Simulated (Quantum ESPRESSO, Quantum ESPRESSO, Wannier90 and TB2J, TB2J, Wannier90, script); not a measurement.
# TB2J couplings of MnSe against self-consistent energies

How well do couplings taken about one state of MnSe predict the energy of another order?

Method: PBE, plane waves, collinear spins, in Quantum ESPRESSO, Wannier90 and TB2J.

The database entry behind the starting cell is an old determination (1938), so it need not match the best structure at ambient conditions.

### Step 1. Starting point

It takes space group F-43m (No. 216, cubic). The conventional cell has a = 5.820 Å, b = 5.820 Å, c = 5.820 Å, α = 90.00°, β = 90.00°, γ = 90.00°. Mn has 4 Se at 2.52 Å nearest. Nearest to Se lie 4 Mn at 2.52 Å. Farther neighbours and most contacts between anions are not listed.

As a file:

```cif
data_structure
_symmetry_space_group_name_H-M 'P 1'
_symmetry_Int_Tables_number 1
_cell_length_a 4.1154
_cell_length_b 4.1154
_cell_length_c 4.1154
_cell_angle_alpha 60.000
_cell_angle_beta 60.000
_cell_angle_gamma 60.000
_cell_volume 49.28
loop_
_atom_site_label
_atom_site_type_symbol
_atom_site_fract_x
_atom_site_fract_y
_atom_site_fract_z
_atom_site_occupancy
Mn1 Mn 0.00000 0.00000 0.00000 1
Se2 Se 0.25000 0.25000 0.25000 1
```

The cell is taken from the Crystallography Open Database. 

### Step 2. Self-consistent run

Isotropic couplings come from the two spin channels of a collinear state, so this run has no spin–orbit coupling. It also sets the energy scale for the windows.

Starting order: parallel moments.

scf.in

```
&control
  calculation = 'scf', prefix = 'w', outdir = './tmp', pseudo_dir = './pseudo'
/
&system
  ibrav = 0, nat = 2, ntyp = 2
  ecutwfc = 98
  occupations = 'smearing', smearing = 'fd', degauss = 0.003675
  nbnd = 22
  nspin = 2
  starting_magnetization(1) = 0.450
/
&electrons
  conv_thr = 1e-09, mixing_beta = 0.1, mixing_mode = 'plain', electron_maxstep = 100
/
CELL_PARAMETERS angstrom
 0.00000000 2.91000000 2.91000000
 2.91000000 0.00000000 2.91000000
 2.91000000 2.91000000 0.00000000
ATOMIC_SPECIES
 Mn 1.0 Mn.upf
 Se 1.0 Se.upf
ATOMIC_POSITIONS crystal
 Mn 0.00000000 0.00000000 0.00000000
 Se 0.25000000 0.25000000 0.25000000
K_POINTS automatic
 6 6 6 0 0 0
```

On the command line:

```console
OMP_NUM_THREADS=1 mpirun -n 4 pw.x -nk 4 -in scf.in > scf.out
```

Numbers of over 12 decimals in the logs are rounded to 6 here.

The log of the run:

```text
[excerpt: banner, timings and solver notes left out]
Program PWSCF v.7.5 starts
     bravais-lattice index     =            0
     lattice parameter (alat)  =       7.7769  a.u.
     unit-cell volume          =     332.5872 (a.u.)^3
     number of atoms/cell      =            2
     number of atomic types    =            2
     number of electrons       =        31.00
     number of Kohn-Sham states=           22
     kinetic-energy cutoff     =      98.0000  Ry
     charge density cutoff     =     392.0000  Ry
     scf convergence threshold =      1.0E-09
     mixing beta               =       0.1000
     number of iterations used =            8  plain     mixing
     Exchange-correlation= PBE
                           (   1   4   3   4   0   0   0)
     celldm(1)=   7.776906  celldm(2)=   0.000000  celldm(3)=   0.000000
     celldm(4)=   0.000000  celldm(5)=   0.000000  celldm(6)=   0.000000
     crystal axes: (cart. coord. in units of alat)
               a(1) = (   0.000000   0.707107   0.707107 )
               a(2) = (   0.707107   0.000000   0.707107 )
               a(3) = (   0.707107   0.707107   0.000000 )
     reciprocal axes: (cart. coord. in units 2 pi/alat)
               b(1) = ( -0.707107  0.707107  0.707107 )
               b(2) = (  0.707107 -0.707107  0.707107 )
               b(3) = (  0.707107  0.707107 -0.707107 )
     PseudoPot. # 1 for Mn read from file:
     ./pseudo/Mn.upf
     Pseudo is Norm-conserving + core correction, Zval = 15.0
     Generated using ONCVPSP code by D. R. Hamann
     PseudoPot. # 2 for Se read from file:
     ./pseudo/Se.upf
     Pseudo is Norm-conserving + core correction, Zval = 16.0
     Generated using ONCVPSP code by D. R. Hamann
     atomic species   valence    mass     pseudopotential
     Mn               15.00     1.00000     Mn( 1.00)
     Se               16.00     1.00000     Se( 1.00)
     Starting magnetic structure
     atomic species   magnetization
     Mn              0.450
     Se              0.000
     24 Sym. Ops. (no inversion) found
   Cartesian axes
     site n.     atom                  positions (alat units)
         1        Mn     tau(   1) = (   0.0000000   0.0000000   0.0000000  )
         2        Se     tau(   2) = (   0.3535534   0.3535534   0.3535534  )
     number of k points=    16  Fermi-Dirac smearing, width (Ry)=  0.0037
[... cut ...]
          k =-0.0000-0.4714 0.4714 (  5450 PWs)   bands (ev):
   -69.0100 -39.1812 -39.1809 -39.1793 -39.1724 -39.1723 -37.6521 -37.6495
   -37.6483  -4.4276   4.2736   4.4927   5.6173   8.8573   9.4120   9.5819
    10.0783  10.4430  13.5500  15.2640  16.8373  17.1893
          k =-0.7071 0.0000 0.0000 (  5434 PWs)   bands (ev):
   -69.0100 -39.1808 -39.1808 -39.1793 -39.1726 -39.1721 -37.6525 -37.6491
   -37.6491  -4.3819   3.6874   5.4940   5.4940   8.6500   9.3923   9.7846
     9.8493   9.8493  12.7160  13.9994  18.5673  20.0786
          k =-0.2357-0.4714 0.7071 (  5447 PWs)   bands (ev):
   -69.0100 -39.1813 -39.1811 -39.1797 -39.1724 -39.1722 -37.6516 -37.6489
   -37.6481  -4.5315   4.0830   5.0802   5.5688   9.0204   9.3640   9.7434
    10.1007  10.6395  13.7432  14.8065  15.1056  17.7398
          k =-0.1179-0.3536 0.5893 (  5440 PWs)   bands (ev):
   -69.0100 -39.1811 -39.1810 -39.1793 -39.1724 -39.1723 -37.6522 -37.6493
   -37.6485  -4.4276   4.1313   4.7338   5.5107   8.8654   9.2886   9.6469
    10.0860  10.4691  14.2801  14.5925  16.0637  17.2968
          k =-0.7071 0.2357 0.0000 (  5472 PWs)   bands (ev):
   -69.0100 -39.1809 -39.1809 -39.1792 -39.1725 -39.1722 -37.6523 -37.6493
   -37.6491  -4.3794   4.0364   4.9208   5.3799   8.6700   9.2424   9.7113
     9.9261  10.3324  13.6887  14.8486  16.8358  17.1287
     the Fermi energy is     8.6285 ev
!    total energy              =    -460.36775589 Ry
     estimated scf accuracy    <          9.0E-10 Ry
     smearing contrib. (-TS)   =      -0.00048012 Ry
     internal energy E=F+TS    =    -460.36727578 Ry
     The total energy is F=E-TS. E is the sum of the following terms:
     one-electron contribution =    -292.47746432 Ry
     hartree contribution      =     152.82086946 Ry
     xc contribution           =     -85.19518752 Ry
     ewald contribution        =    -235.51549340 Ry
     total magnetization       =     4.93 Bohr mag/cell
     absolute magnetization    =     4.93 Bohr mag/cell
     convergence has been achieved in  17 iterations
     XML data file, charge density, pseudopotentials, collected wavefunctions
     Called by init_run:
     Called by electrons:
     Called by c_bands:
     Called by *egterg:
     Called by h_psi:
                                        0.00s GPU  (     422 calls)
     General routines
     Parallel routines
=------------------------------------------------------------------------------=
   JOB DONE.
=------------------------------------------------------------------------------=
=------------------------------------------------------------------------------=
   JOB DONE.
=------------------------------------------------------------------------------=
```

Run time: 20 s. Hardware: 4 MPI ranks of Intel Xeon Platinum 8375C at 2.90GHz (Ice Lake), shared host.

Numbers from this step:

| Property | Result |
| --- | --- |
| Fermi energy | 8.629 eV |
| magnetization | 4.93 μB |
| absolute magnetization | 4.93 μB |

Spin moment in the sphere by atom:

```
atom  spin moment in the sphere (μB)
 Mn1                            4.24
 Se2                            0.09
```

The run ends ferromagnetic, in the typed pattern.

### Step 3. Non-self-consistent run

This interface needs every point of a uniform mesh, without symmetry, and many empty states for the outer window.

nscf.in

```
&control
  calculation = 'nscf', prefix = 'w', outdir = './tmp', pseudo_dir = './pseudo', verbosity = 'low'
/
&system
  ibrav = 0, nat = 2, ntyp = 2
  ecutwfc = 98
  occupations = 'smearing', smearing = 'fd', degauss = 0.003675
  nbnd = 26
  nspin = 2
  starting_magnetization(1) = 0.450
  nosym = .true., noinv = .true.
/
&electrons
  conv_thr = 1e-09, mixing_beta = 0.1, mixing_mode = 'plain', electron_maxstep = 100, diago_full_acc = .true.
/
CELL_PARAMETERS angstrom
 0.00000000 2.91000000 2.91000000
 2.91000000 0.00000000 2.91000000
 2.91000000 2.91000000 0.00000000
ATOMIC_SPECIES
 Mn 1.0 Mn.upf
 Se 1.0 Se.upf
ATOMIC_POSITIONS crystal
 Mn 0.00000000 0.00000000 0.00000000
 Se 0.25000000 0.25000000 0.25000000
K_POINTS crystal
64
 0.0000000000 0.0000000000 0.0000000000 0.01562500
 0.0000000000 0.0000000000 0.2500000000 0.01562500
 0.0000000000 0.0000000000 0.5000000000 0.01562500
 ... (the rest of the uniform mesh)
```

On the command line:

```console
OMP_NUM_THREADS=1 mpirun -n 4 pw.x -nk 4 -in nscf.in > nscf.out
```

The log of the run:

```text
[excerpt: banner, timings and solver notes left out]
[banner, memory and clock lines left out]
     bravais-lattice index     =            0
     lattice parameter (alat)  =       7.7769  a.u.
     unit-cell volume          =     332.5872 (a.u.)^3
     number of atoms/cell      =            2
     number of atomic types    =            2
     number of electrons       =        31.00
     number of Kohn-Sham states=           26
     kinetic-energy cutoff     =      98.0000  Ry
     charge density cutoff     =     392.0000  Ry
[...]
new r_m :   0.2526 (alat units)  1.9645 (a.u.) for type    2
     The potential is recalculated from file :
     ./tmp/w.save/charge-density
     Starting wfcs are   19 randomized atomic wfcs +    7 random wfcs
     Band Structure Calculation
     End of band structure calculation
     Number of k-points >= 100: set verbosity='high' to print the bands.
     the Fermi energy is     8.6307 ev
     (compare with:     8.6285 eV, computed in scf)
     XML data file, pseudopotentials, collected wavefunctions
                                        0.00s GPU  (    1155 calls)
                                        0.00s GPU  (    1155 calls)
```

It took 34 s on 4 MPI ranks.

### Step 4. The interface to Wannier90, spin up

Overlaps and projections are written for Wannier90; the same call with spin_component = 'down' serves the other channel.

pw2wan.in

```
&inputpp
  outdir = './tmp', prefix = 'w', seedname = 'w_up'
  write_mmn = .true., write_amn = .true., spin_component = 'up'
/
```

On the command line:

```console
OMP_NUM_THREADS=1 mpirun -n 4 pw2wannier90.x -in pw2wan.in > pw2wannier90_up.out
```

The log of the run:

```text
[excerpt: banner, timings and solver notes left out]
[banner, memory and clock lines left out]
     Reading nscf_save data
     ./tmp/w.save/
     IMPORTANT: XC functional enforced from input :
     Exchange-correlation= PBE
                           (   1   4   3   4   0   0   0)
     Any further DFT definition will be discarded
     Please, verify this is what you really want
     Reading collected, re-writing distributed wavefunctions
      Spin CASE ( up )
  Wannier mode is: standalone
  -----------------
  *** Reading nnkp
  -----------------
[...]
[... cut ...]
    0.353553    0.353553    0.353553  1  2  1    1.000000
    0.353553    0.353553    0.353553  1  3  1    1.000000
  Reading data about k-point neighbours
  All neighbours are found
  Opening pp-files
  *** Compute  A projections
  Number of local k points =      128
  AMN calculated
  ---------------
  *** Compute  M
  ---------------
  Number of local k points =      128
  MMN calculated
  *** Orbital terms are not computed
  *** SHC terms are not computed
  ----------------
  *** Write bands
  ----------------
  *** Plot info is not printed
  *** Parity info is not printed
  ------------
  *** Stop pp
  ------------
     Internal routines:
     Internal routines:
```

Run time: 8.5 s. Hardware: 4 MPI ranks; 33 s of CPU time.

### Step 5. Wannier90, spin up

The subspace is chosen for smoothness across the zone with the frozen states kept; with no localisation steps the functions are the projections of the trial orbitals on that subspace.

w_up.win

```
num_wann = 10
num_bands = 17
exclude_bands = 1-9
dis_win_max = 20.05
dis_froz_max = 11.63
dis_num_iter = 200
dis_conv_tol = 1e-7
dis_mix_ratio = 0.8
num_iter = 0
conv_tol = 1e-6
conv_window = 4
num_print_cycles = 50
guiding_centres = true
write_hr = true
write_xyz = true
begin projections
f=0.000000,0.000000,0.000000:s;d
f=0.250000,0.250000,0.250000:s;p
end projections
begin unit_cell_cart
ang
 0.00000000 2.91000000 2.91000000
 2.91000000 0.00000000 2.91000000
 2.91000000 2.91000000 0.00000000
end unit_cell_cart
begin atoms_frac
Mn 0.00000000 0.00000000 0.00000000
Se 0.25000000 0.25000000 0.25000000
end atoms_frac
mp_grid = 4 4 4
begin kpoints
 0.0000000000 0.0000000000 0.0000000000
 0.0000000000 0.0000000000 0.2500000000
 0.0000000000 0.0000000000 0.5000000000
 ... (the rest of the uniform mesh)
end kpoints
```

On the command line:

```console
OMP_NUM_THREADS=1 mpirun -n 4 wannier90.x w_up > wannier90_up.out
```

The log of the run:

```text
[excerpt: banners, tables of k-points and intermediate centres left out]
                                    SYSTEM
                                    ------
                              Lattice Vectors (Ang)
                    a_1     0.000000   2.910000   2.910000
                    a_2     2.910000   0.000000   2.910000
                    a_3     2.910000   2.910000   0.000000
                   Unit Cell Volume:      49.28434  (Ang^3)
                        Reciprocal-Space Vectors (Ang^-1)
                    b_1    -1.079585   1.079585   1.079585
[...]
 All done: wannier90 exiting
```

This step gave:

* gauge-invariant spread: 11.82 Å²
* diagonal spread: 3.031 Å²
* off-diagonal spread: 4.666 Å²
* total spread: 19.52 Å²

Interpolated by postw90 (geninterp) along a path through the zone, the model misses the run's bands near the Fermi energy by 31 meV r.m.s. (219 meV at most).

### Step 6. Wannier90, spin down

w_dn.win is the same file as w_up.win; the overlaps are those of the other spin channel.

On the command line:

```console
OMP_NUM_THREADS=1 mpirun -n 4 wannier90.x w_dn > wannier90_dn.out
```

The log of the run:

```text
[excerpt: banners, tables of k-points and intermediate centres left out]
                                    SYSTEM
                                    ------
                              Lattice Vectors (Ang)
                    a_1     0.000000   2.910000   2.910000
                    a_2     2.910000   0.000000   2.910000
                    a_3     2.910000   2.910000   0.000000
                   Unit Cell Volume:      49.28434  (Ang^3)
                        Reciprocal-Space Vectors (Ang^-1)
                    b_1    -1.079585   1.079585   1.079585
[...]
 All done: wannier90 exiting
```

Numbers from this step:

```
gauge-invariant spread : 11.51 Å²
diagonal spread        : 0.06589 Å²
off-diagonal spread    : 3.717 Å²
total spread           : 15.29 Å²
```

Interpolated by postw90 (geninterp) along a path through the zone, the model misses the run's bands near the Fermi energy by 18 meV r.m.s. (60 meV at most).

### Step 7. Couplings by TB2J, mesh 7×7×7

TB2J builds Green's functions from the two spin models and rotates the on-site exchange splitting of each magnetic atom.

On the command line:

```console
OMP_NUM_THREADS=1 wann2J.py --posfile POSCAR --efermi 8.6285 --kmesh 7 7 7 --elements Mn --prefix_up w_up --prefix_down w_dn --emin -15.2 --nz 60 --rcut 8 --np 1 --output_path TB2J_results > tb2j.out
```

The log of the run:

```text
TB2J version 0.9.22
Copyright (C) 2018-2026  TB2J group.
This software is distributed with the 2-Clause BSD License, without any warranty. For more details, see the LICENSE file delivered with this software.
Reading atomic structure from file ./POSCAR.
Reading Wannier90 hamiltonian: spin up.
Reading Wannier90 hamiltonian: spin down.
Starting to calculate exchange.
Using CPU for calculation.
starting to prepare eigenvalues and eigenvectors for 343 k-points...
Finished preparing eigenvalues and eigenvectors.
starting to prepare eigenvalues and eigenvectors for 343 k-points...
Finished preparing eigenvalues and eigenvectors.
A gap is found at -14.686219, set emin to it.
Green's function Calculation started.
All calculation finished. The results are in TB2J_results directory.
```

The first shells (meV; mean, least and largest); the sums below use all pairs:

```
 pair  distance (Å)  pairs   mean  least  largest
Mn-Mn         4.115     12  -19.1  -19.3    -19.0
Mn-Mn         5.820      6   4.45   4.44     4.45
```

A run on the coarser mesh 5×5×5 gave -21.3 meV for the first shell, so the couplings aren't converged in the mesh.

(Part 1 of 2 ends here.)

[Logs and program files are shortened in this print: banners, set-up blocks, solver, clock and traceback lines can be left out without a mark of their own.]

[Logs are printed without paths, hosts, clocks, repeated set-up lines and the standing remarks that a program may print on its own settings, such as how far it seeks lower states.]

[Hosts, paths, dates, database ids (printed as entryN), source tags and the programs' standing remarks are cut or masked in the printed files.]

[Where a cell is said to come from a database of computed structures, the database is the Materials Project.]

[Lattice constants of own cells that a recipe calls measured were typed without a cited source.]
